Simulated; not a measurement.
# The self-interstitial Si_i (8-fold void) in SiO2 (P3_121) at charge +1, part 3 of 3

Wanted: the geometry of Si_i (8-fold void) at charge +1 in SiO2 (P3_121), and the states that it brings. We take a cell of 72 host atoms with 1 Si put in.

Plane-wave PAW DFT, r2SCAN, HSE06 and PBE0 form with 0.4 exact exchange; relaxation and single points of a defect supercell at fixed charge in a uniform background.

So far: The starting structure; Geometry, r2SCAN; Relaxation, HSE06.

## 4. Levels and charges at this geometry

Level of this step: plane-wave PAW DFT, HSE06; single point of a supercell at fixed charge in a uniform background; PAW set soft_1.

This run also reports how far each state near the gap is spread, and the spin density at the nuclei.

qp1_M1.hyb/input.yaml reads:

```yaml
crystal:
  checkpoint: "../qp1_M1.hrelax.run"
  host: checkpoint
total_charge: 1
basis:
  ecutwfc: 420
  xc_grid: 2
hamiltonian:
  xc: hse06
  pseudopotentials: { kind: paw, paw: { folder: soft_1 } }
kpoints:
  mp_grid: { grid: [1, 1, 1] }
magnetization:
  spin_polarized: true
  initial_magnetization: 1
  spin_locking: { lock_magnetization: hard }
scf:
  occupations: { method: fermi_dirac, width: 0.01 }
  max_iter: 60
output:
  forces: true
  charged_corrections:
    epsilon: [2.49, 2.49, 2.52]
    static_epsilon: [4.64, 4.64, 4.86]
    defect_position: [1.0, 0.173476, 0.083333]
  eigenvalues: true
  eigenstates: { localisation: true }
  populations: true
  efg: {}
  write_density: true
  write_potential: true
  volumetric_format: npy
checkpoint:
  read: "../qp1_M1.hrelax.run"
  write: "../qp1_M1.hyb.run"
  compress: false
  write_wavefunctions: false
  write_every: 100000
```

The run is started by

```bash
dft run input.yaml --threads 8 --pin off --max-ram 18841MiB --backend cpu --events-out ev --progress --plain --runs-dir out
```

Numbers of over 12 decimals in the logs are rounded to 6 here.

Log:

```text
[...]
Warning: checkpoint.read: where the exact-exchange loop starts from the saved orbitals it accepts no state on its first cycle, because this run fills its levels by another recipe than the state's run did (scf.occupations, or the total moment that [...]
[...]
Crystal: 73 atoms, lattice volume = 908.797 Å³
Basis set: ecut = 420 eV, 17845 PW (Γ), exchange–correlation on 144×144×150 points (8 copies of the dense FFT grid, shifted against one another)
Bands: 267, of which v1, the nominal top of the filled ones, is band 194 counted from 1 (193 counted from 0)
Symmetry: 1 space group operations
[...]
k-points: 1
[...]
Stability of the state it starts from, as read at its close in the collinear treatment: not read, because the functional holds exact exchange (a hybrid, or Hartree-Fock), whose exchange loop this test does not read (fock_operator); its run was given moments
[...]
atom  59  O  V_zz =   +10.228422   η = 0.0916   by run symmetry: allowed
[...]
atom  73  Si V_zz =   -12.728844   η = 0.2567   by run symmetry: allowed
[...]
F Makov-Payne    = n/a  (the rows are of the electrons' constant alone; dft place-levels tells what screens the charge)
[...]
--- Band table (eV) ---
[...]
--- Löwdin populations: 73 sites ---
  site symbol       q [e]    m [muB]
     0     Si      2.2829     0.0322
     1     Si      2.2154     0.0006
  [... 3 atoms left out ...]
     5      O      6.7128     0.0060
     6      O      6.7843     0.0272
  [... 5 atoms left out ...]
    12      O      6.7611     0.0500
  [... 25 atoms left out ...]
    38     Si      2.2813     0.0310
  [... 4 atoms left out ...]
    43      O      6.7613     0.0495
  [... 9 atoms left out ...]
    53      O      6.7130     0.0060
  [... 4 atoms left out ...]
    58      O      6.7843     0.0270
  [... 13 atoms left out ...]
    72     Si      3.3899     0.6402
  spilling = 0.013870 (of n_electrons = 387.000000)
[key lines of the parts left out:]
Magnetization: 1.0000 μB (194.0000 up, 193.0000 down)
Free energy (F): -43222.152554 eV
Fermi energy:    6.584524 (↑ 7.235430, ↓ 5.480537) eV
```

Wall time 86 s (8 threads of Arm Neoverse V2, shared host); peak memory 2.5 GiB.

The column dr2 measures how far the density is from self-consistency, as an energy; F and HF (Harris–Foulkes) agree once it is small.

From eigenstates.tsv, first k-point; energies on the run's zero. The participation number counts the atoms that a state is spread over, of 73; bands count from 0.

| spin | band | energy (eV) | occupation | participation | largest share on | share |
| --- | --- | --- | --- | --- | --- | --- |
| down | 187 | 1.341 | 1.00 | 21.0 | O27 | 0.09 |
| down | 188 | 1.357 | 1.00 | 23.6 | O36 | 0.08 |
| down | 189 | 1.412 | 1.00 | 22.3 | O51 | 0.08 |
| down | 190 | 1.442 | 1.00 | 27.0 | O72 | 0.08 |
| down | 191 | 1.473 | 1.00 | 28.4 | O61 | 0.06 |
| down | 192 | 3.202 | 1.00 | 3.9 | Si73 | 0.48 |
| down | 193 | 7.759 | 0.00 | 4.4 | Si73 | 0.45 |
| down | 194 | 9.193 | 0.00 | 37.4 | Si73 | 0.11 |
| down | 195 | 9.513 | 0.00 | 5.4 | Si73 | 0.40 |
| down | 196 | 9.796 | 0.00 | 9.1 | Si73 | 0.30 |
| down | 197 | 11.302 | 0.00 | 56.1 | O25 | 0.03 |
| up | 188 | 1.356 | 1.00 | 23.7 | O36 | 0.08 |
| up | 189 | 1.404 | 1.00 | 22.6 | O51 | 0.07 |
| up | 190 | 1.436 | 1.00 | 28.2 | O72 | 0.07 |
| up | 191 | 1.468 | 1.00 | 27.3 | O61 | 0.06 |
| up | 192 | 2.667 | 1.00 | 4.9 | Si73 | 0.41 |
| up | 193 | 5.410 | 1.00 | 4.1 | Si73 | 0.47 |
| up | 194 | 9.061 | 0.00 | 10.2 | Si73 | 0.28 |
| up | 195 | 9.441 | 0.00 | 5.3 | Si73 | 0.40 |
| up | 196 | 9.495 | 0.00 | 23.3 | Si73 | 0.17 |
| up | 197 | 11.293 | 0.00 | 56.8 | O25 | 0.03 |
| up | 198 | 11.329 | 0.00 | 23.5 | Si1 | 0.08 |

Under HSE06 at the zone centre alone, the highest filled state is spin up, spread over 4 of 73 atoms, and the lowest empty one, 2.35 eV above it, is spin down, spread over 4 of 73 atoms.

Valence electrons by atom (Löwdin), nearest atoms first, with the excess over far atoms of the same element, which can also hold differences between inequivalent host sites (the log counts sites from 0):

| atom | distance from the centre (Å) | electrons | excess |
| --- | --- | --- | --- |
| Si73 | 0.05 | 3.390 | 1.193 |
| O54 | 1.95 | 6.713 | -0.070 |
| O6 | 1.95 | 6.713 | -0.071 |
| Si39 | 2.66 | 2.281 | 0.084 |
| Si1 | 2.66 | 2.283 | 0.086 |
| O7 | 2.67 | 6.784 | 0.001 |
| O59 | 2.67 | 6.784 | 0.001 |
| O44 | 2.69 | 6.761 | -0.022 |

The largest moments in the atoms' spheres: Si73 0.15, O13 0.05, O44 0.04, O5 0.04, O43 0.04, O7 0.02 μB.

Isotropic hyperfine couplings from the contact spin densities (Fermi contact term with core polarisation, no dipolar part), the largest:

| atom | isotope | distance from the centre (Å) | contact spin density (e/Å³) | A (MHz) |
| --- | --- | --- | --- | --- |
| O7 | 17O | 2.67 | 0.409 | -36.8 |
| O59 | 17O | 2.67 | 0.404 | -36.3 |
| O13 | 17O | 2.69 | 0.369 | -33.1 |
| O44 | 17O | 2.69 | 0.366 | -32.8 |
| O5 | 17O | 2.90 | 0.244 | -21.9 |
| O43 | 17O | 2.89 | 0.240 | -21.6 |
| Si39 | 29Si | 2.66 | -0.0531 | 7.0 |
| Si3 | 29Si | 3.79 | 0.0500 | -6.6 |
| Si37 | 29Si | 2.98 | 0.0484 | -6.4 |
| Si1 | 29Si | 2.66 | -0.0483 | 6.4 |

Spin density in the ab plane at fractional z = 0.083, through the centre, with atoms of O and Si within 0.45 Å of it.

Ten even steps from '_' (-0.04 e/Å³) to '@' (0.18 e/Å³), each cell a mean:
```
........................................................
........................................::--==::........
........................................::==--::........
......................................::::::............
......................................::::..............
......................................::::..............
........................................................
........................................................
........................................................
........................................................
......................::................................
....................::::::..............................
................::::==::::..............................
..............::++--::::................................
....::::::....--++::....................................
..::::----::....::......................................
..::==++++--::......................................::..
::==%%%%**==::..................................::::::::
::++@@@@++--::................................::::====--
::==**++--::::--....................::..::::..::==####--
..::--::..::++--::::............::::----++::::==##@@##::
__........::::::::::............::--======::::++####==__
__............::::..............::::::::..::--======::__
..........................................::::::::::....
```
Columns run along a (9.8 Å), rows up along b (9.8 Å). Atoms in or near the plane, at fractional coordinates: O at (0.32, 0.43), O at (0.25, 0.13), O at (0.31, 0.91), O at (0.19, 0.61), O at (0.81, 0.41), O at (0.68, 0.11), O at (0.75, 0.88), O at (0.69, 0.60), Si at (0.00, 0.18).

Valence density in the ab plane at fractional z = 0.083, through the centre, with atoms of O and Si within 0.45 Å of it. It is the smooth field of the valence electrons, not physical close to the nuclei.

Ten steps, logarithmic in the rise over the least value, from '_' (0.0 e/Å³) to '@' (7.4 e/Å³), each cell a mean:
```
______....::--==**####==::____....::::--==++**++--..____
______....::==##@@@@##==::______....::==##%%%%**--..____
______....--++%%@@@@**--..______....--**@@@@%%++::..____
________..--++####**--..________..::==##%%%%**--..______
________..--==++==--::..__________::==++**++==::....____
________..::------::..____________..::--==--::::..______
________..--====--::..____________..::--====--::..______
______..--**##**==::..____________..--++****==::..______
____..--**%%@@##==::..__________..--**%%@@##==::..______
____::++%%@@%%**--::....________::++%%@@@@**==::..______
__..--++##%%**==------::::..__..--**%%%%##==--::::....__
__..::==++++==--==++**++--..__..--==++++==--======--::__
____..::::----++##%%%%**--..__....::------++**####==::__
____......::==##@@@@%%++::______......--++##@@@@##==..__
____....::--++##%%%%++--..________....--**%%@@%%++--..__
....::::::--==++**++--..__________....--++####++--..__..
::::::::::::--------::..____________..--======--........
::--------::--------::..____________..::------::....::::
::--==------==++**++--..__________..::======--::::::----
::--==----==##%%%%**--..________..::++**##**==::::----::
------::--##@@@@%%++::..________::++%%@@%%**--::--====--
----::::==##@@%%**--..________..==##@@@@##++--::--====--
::....::==****++==::::....____::==**%%##++--::::------::
______..----------====--::____..--==++==--------::::....
```
Columns run along a (9.8 Å), rows up along b (9.8 Å). Atoms in or near the plane, at fractional coordinates: O at (0.32, 0.43), O at (0.25, 0.13), O at (0.31, 0.91), O at (0.19, 0.61), O at (0.81, 0.41), O at (0.68, 0.11), O at (0.75, 0.88), O at (0.69, 0.60), Si at (0.00, 0.18).

Electrostatic potential energy in the ab plane at fractional z = 0.083, through the centre, with atoms of O and Si within 0.45 Å of it. With pseudopotentials it is smooth inside the atoms' cores, unlike the true potential.

Values in eV, 13 rows by 16 columns, each cell a mean:
```
 10   9   5  -1 -14 -25   1  11  10   8   2  -6 -16  -1   9  10
 11   9   7   1 -28 -19   7  10  10   8   4 -25 -30   0   9  10
 11  10   8   3  -5   0   7  10  10  10   7  -8  -5   3   8  10
 10   9   6  -3  -5   4   8  10  10   9   6  -2  -2   5   9  10
 10   9  -6 -28  -9   7   8  10  10   9  -5 -26  -8   7   9  10
 11   8 -20 -22  -2   4   8  10  11   8 -23 -25  -2   4   8  10
 11   9   3  -4  -8 -18  -3  10  11   9   2  -5  -7  -9   5  11
  9   7   3   0 -24 -29   0  10  10   8   4  -2 -28 -29   4  10
  5   3   5   5  -5  -2   6   9  10   9   7   2 -13  -3   7   7
-20 -13   3   3  -3   1   7  10  10   9   6   0  -5   1   4  -5
-17 -13   5  -7 -24  -2   9  10  10   9   0 -15  -2   5  -4 -23
-11   5   5 -27 -24   3   8  10  10   6 -27 -29   1   5  -6 -21
  8  10   7  -3  -3   3   8  11  11   6  -9  -5   1   5   6   6
```
Columns run along a (9.8 Å; values clipped at the 3rd and 97th percentile), rows up along b (9.8 Å). Atoms in or near the plane, at fractional coordinates: O at (0.32, 0.43), O at (0.25, 0.13), O at (0.31, 0.91), O at (0.19, 0.61), O at (0.81, 0.41), O at (0.68, 0.11), O at (0.75, 0.88), O at (0.69, 0.60), Si at (0.00, 0.18).

## 5. Single point

The energy is taken again at one point at (¼, ¼, ¼), on the same structure.

The sampling is now one point at (¼, ¼, ¼).

qp1_M1.hybq/input.yaml, as its differences from qp1_M1.hyb/input.yaml of step 4:

```diff
@@ -11,3 +11,3 @@
 kpoints:
-  mp_grid: { grid: [1, 1, 1] }
+  mp_grid: { grid: [1, 1, 1], shift: [0.25, 0.25, 0.25] }
 magnetization:
@@ -26,11 +26,5 @@
   eigenvalues: true
-  eigenstates: { localisation: true }
-  populations: true
-  efg: {}
-  write_density: true
-  write_potential: true
-  volumetric_format: npy
 checkpoint:
   read: "../qp1_M1.hrelax.run"
-  write: "../qp1_M1.hyb.run"
+  write: "../qp1_M1.hybq.run"
   compress: false
```

Log:

```text
[...]
Warning: kpoints.mp_grid.shift: disabling space-group detection — at a shift other than 0 and half a step a hybrid functional's run that is held to the crystal's symmetry can end above its lowest state, and by default nothing tells of it, so the full k-mesh [...]
[...]
Crystal: 73 atoms, lattice volume = 908.797 Å³
Basis set: ecut = 420 eV, 17845 PW (Γ), exchange–correlation on 144×144×150 points (8 copies of the dense FFT grid, shifted against one another)
Bands: 267, of which v1, the nominal top of the filled ones, is band 194 counted from 1 (193 counted from 0)
Symmetry: 1 space group operations
k-points: 1
[...]
Frozen-core exchange: fock
[...]
Free energy (F): -43222.179355 eV
[...]
Internal energy: -43222.179355 eV  (E = F + TS)
E sigma→0 (E₀):  -43222.179355 eV
Fermi energy:    6.568083 (↑ 7.272563, ↓ 5.473487) eV
[...]
--- Forces (eV/Å), atoms counted from 1 ---
  atom   1  Si     0.00549692     0.00254425     0.00819070
  atom   2  Si     0.00844465     0.01609913    -0.00765934
  [... 3 atoms left out ...]
  atom   6  O      0.00343001     0.00613236     0.02898011
  atom   7  O      0.01401927     0.00484519     0.00349752
  [... 5 atoms left out ...]
  atom  13  O      0.00603011     0.00643015     0.00110970
  [... 25 atoms left out ...]
  atom  39  Si     0.00863995    -0.00840916    -0.01116985
  [... 4 atoms left out ...]
  atom  44  O     -0.01533419    -0.00667794    -0.00896114
  [... 9 atoms left out ...]
  atom  54  O     -0.01501698     0.00111913    -0.01955654
  [... 4 atoms left out ...]
  atom  59  O     -0.01537798    -0.00016268     0.00370357
  [... 13 atoms left out ...]
  atom  73  Si     0.02581819    -0.03379887    -0.00188073
  max |Σ_I F_I| component: 9.86e-5 eV/Å
[...]
--- Band table (eV) ---
[...]
[key lines of the parts left out:]
Magnetization: 1.0000 μB (194.0000 up, 193.0000 down)
```

Elapsed: 4.3 min, on 8 threads; peak memory 4.1 GiB; 32 min of CPU time.

Under HSE06 at one point at (¼, ¼, ¼) the largest force component on this structure is 0.03 eV/Å. Filled and empty levels lie 2.32 eV apart.

The largest moments in the atoms' spheres: Si73 0.15, O13 0.05, O44 0.04, O5 0.04, O43 0.04, O7 0.02 μB.

## 6. Single point on the relaxed structure, PBE0 form with 0.4 exact exchange

PBE0 form with 0.4 exact exchange on the same structure is run to see how far the result rests on the functional; the sampling changes too, to the zone centre alone, so differences hold both changes.

The sampling is now the zone centre alone.

qp1_M1.hyb2/input.yaml, as its differences from qp1_M1.hybq/input.yaml of step 5:

```diff
@@ -8,6 +8,6 @@
 hamiltonian:
-  xc: hse06
+  xc: { preset: pbe0, exx: 0.4 }
   pseudopotentials: { kind: paw, paw: { folder: soft_1 } }
 kpoints:
-  mp_grid: { grid: [1, 1, 1], shift: [0.25, 0.25, 0.25] }
+  mp_grid: { grid: [1, 1, 1] }
 magnetization:
@@ -28,3 +28,3 @@
   read: "../qp1_M1.hrelax.run"
-  write: "../qp1_M1.hybq.run"
+  write: "../qp1_M1.hyb2.run"
   compress: false
```

Log:

```text
[...]
Warning: checkpoint.read: hamiltonian.xc differs: saved hse06, current {"exchange":"pbe","correlation":"pbe","exx":{"coeff":0.4,"omega":null}}; the SCF iterates under this deck's functional from the saved state
[...]
Crystal: 73 atoms, lattice volume = 908.797 Å³
Basis set: ecut = 420 eV, 17845 PW (Γ), exchange–correlation on 144×144×150 points (8 copies of the dense FFT grid, shifted against one another)
Bands: 267, of which v1, the nominal top of the filled ones, is band 194 counted from 1 (193 counted from 0)
Symmetry: 1 space group operations
[...]
k-points: 1
[...]
Frozen-core exchange: fock
[...]
SCF iter   6: F=-43242.641638 eV  HF=-43242.641641 eV  |F-HF|=2.58e-6  |Δ(HF+E_count)|=   8.88e-5  Δρ=1.63e-5 (↑1.59e-5 ↓1.63e-5)  dr2=5.73e-6  dr2_m=1.09e-6  M=1.000 μB ∫|m|=1.212 μB  ethr=1.39e-9  ⟨swp⟩=6.0  Hψ=2465  notcnv=0
[...]
Free energy (F): -43242.641341 eV
[...]
Internal energy: -43242.641341 eV  (E = F + TS)
E sigma→0 (E₀):  -43242.641341 eV
Fermi energy:    6.435843 (↑ 7.091991, ↓ 5.350571) eV
[...]
--- Forces (eV/Å), atoms counted from 1 ---
  atom   1  Si     0.15201238     0.04175916    -0.02352215
  atom   2  Si    -0.00578426     0.00190451     0.06017652
  [... 3 atoms left out ...]
  atom   6  O      0.11354973    -0.06891866     0.00623581
  atom   7  O      0.07340629     0.01077814    -0.04278298
  [... 5 atoms left out ...]
  atom  13  O     -0.14179496     0.07690946     0.15854067
  [... 25 atoms left out ...]
  atom  39  Si    -0.10769041    -0.10596463     0.02344945
  [... 4 atoms left out ...]
  atom  44  O      0.00606568     0.15929616    -0.15576000
  [... 9 atoms left out ...]
  atom  54  O      0.00687043    -0.13471537    -0.00765660
  [... 4 atoms left out ...]
  atom  59  O     -0.04592384    -0.05316091     0.03690935
  [... 13 atoms left out ...]
  atom  73  Si    -0.09842028     0.16938834     0.00107062
  max |Σ_I F_I| component: 1.67e-4 eV/Å
[...]
--- Band table (eV) ---
[...]
[key lines of the parts left out:]
Magnetization: 1.0000 μB (194.0000 up, 193.0000 down)
```

Elapsed: 1.7 min, on 8 threads; peak memory 2.5 GiB.

Under PBE0 form with 0.4 exact exchange at the zone centre alone the largest force component on this structure is 0.24 eV/Å, so it isn't at rest in these settings. Filled and empty levels lie 4.39 eV apart, against 2.35 eV under HSE06 at the same k-points.

The largest moments in the atoms' spheres: Si73 0.15, O13 0.05, O44 0.04, O5 0.04, O43 0.04, O7 0.02 μB.

## 7. Outcome

```yaml
charge: +1
total_moment: 1.00 μB, locked in the input
energy_gained_in_the_first_finished_relaxation_of_this_state_as_set_up: 4.95 eV, from the start as set up
largest_displacement_from_the_places_given_at_the_start_hse06: 0.49 Å, counted against the far atoms
neighbours_of_si73_hse06: O 1.92, O 1.92, Si 2.67, Si 2.67, O 2.69, O 2.70, O 2.70, O 2.71 Å
highest_filled_state_at_the_first_k_point: spin up, spread over 4 of 73 atoms
lowest_empty_state_at_the_first_k_point: 2.35 eV above it, spin down, spread over 4 of 73 atoms
largest_moment_in_an_atom_s_sphere: 0.15 μB on Si73, 0.1 Å from the centre
largest_contact_hyperfine_coupling: -37 MHz (17O, O7)
largest_moment_in_an_atom_s_sphere: 0.15 μB on Si73, 0.1 Å from the centre
largest_moment_in_an_atom_s_sphere: 0.15 μB on Si73, 0.1 Å from the centre
```

At charge +1 the cell relaxes by 4.95 eV from its start (a figure that depends in part on that start) in its first finished relaxation; after the last one (HSE06) atoms stand up to 0.49 Å from the places given at the start; at the first k-point the highest filled state is spread over 4 of 73 atoms and the lowest empty one lies 2.35 eV above it. The energy fell by 4.946 eV from the randomly displaced start; against the sites as typed, O7 ends farthest off, by 0.47 Å, once the mean shift is taken out. Atoms in the farther half of the cell moved by 0.11 Å (median): the host may distort by itself, the coarse k-points may move its atoms, or the cell is too small for the defect's strain, so these moves and energies may not be those of an isolated defect. Under HSE06, first to last step the energy falls by 0.028 eV; the largest move, 0.05 Å, is that of O7. Limits: sampling at the zone centre alone can move energies of charged and open-shell states by tenths of an eV or more in cells of this size; the structures are those of HSE06; force components of up to 0.24 eV/Å remain in a run at the final settings.

[Logs are printed without paths, hosts, clocks, repeated set-up lines and the standing remarks that a program may print on its own settings, such as how far it seeks lower states.]

[Hosts, paths, dates, database ids (printed as entryN), source tags and the programs' standing remarks are cut or masked in the printed files.]

[A defect's name tells the site on which it was built; relaxed atoms can leave that site.]

[For some hosts the program warned that the k-mesh of the response run may be too coarse for force constants and the static dielectric constant; such warnings are not shown here.]
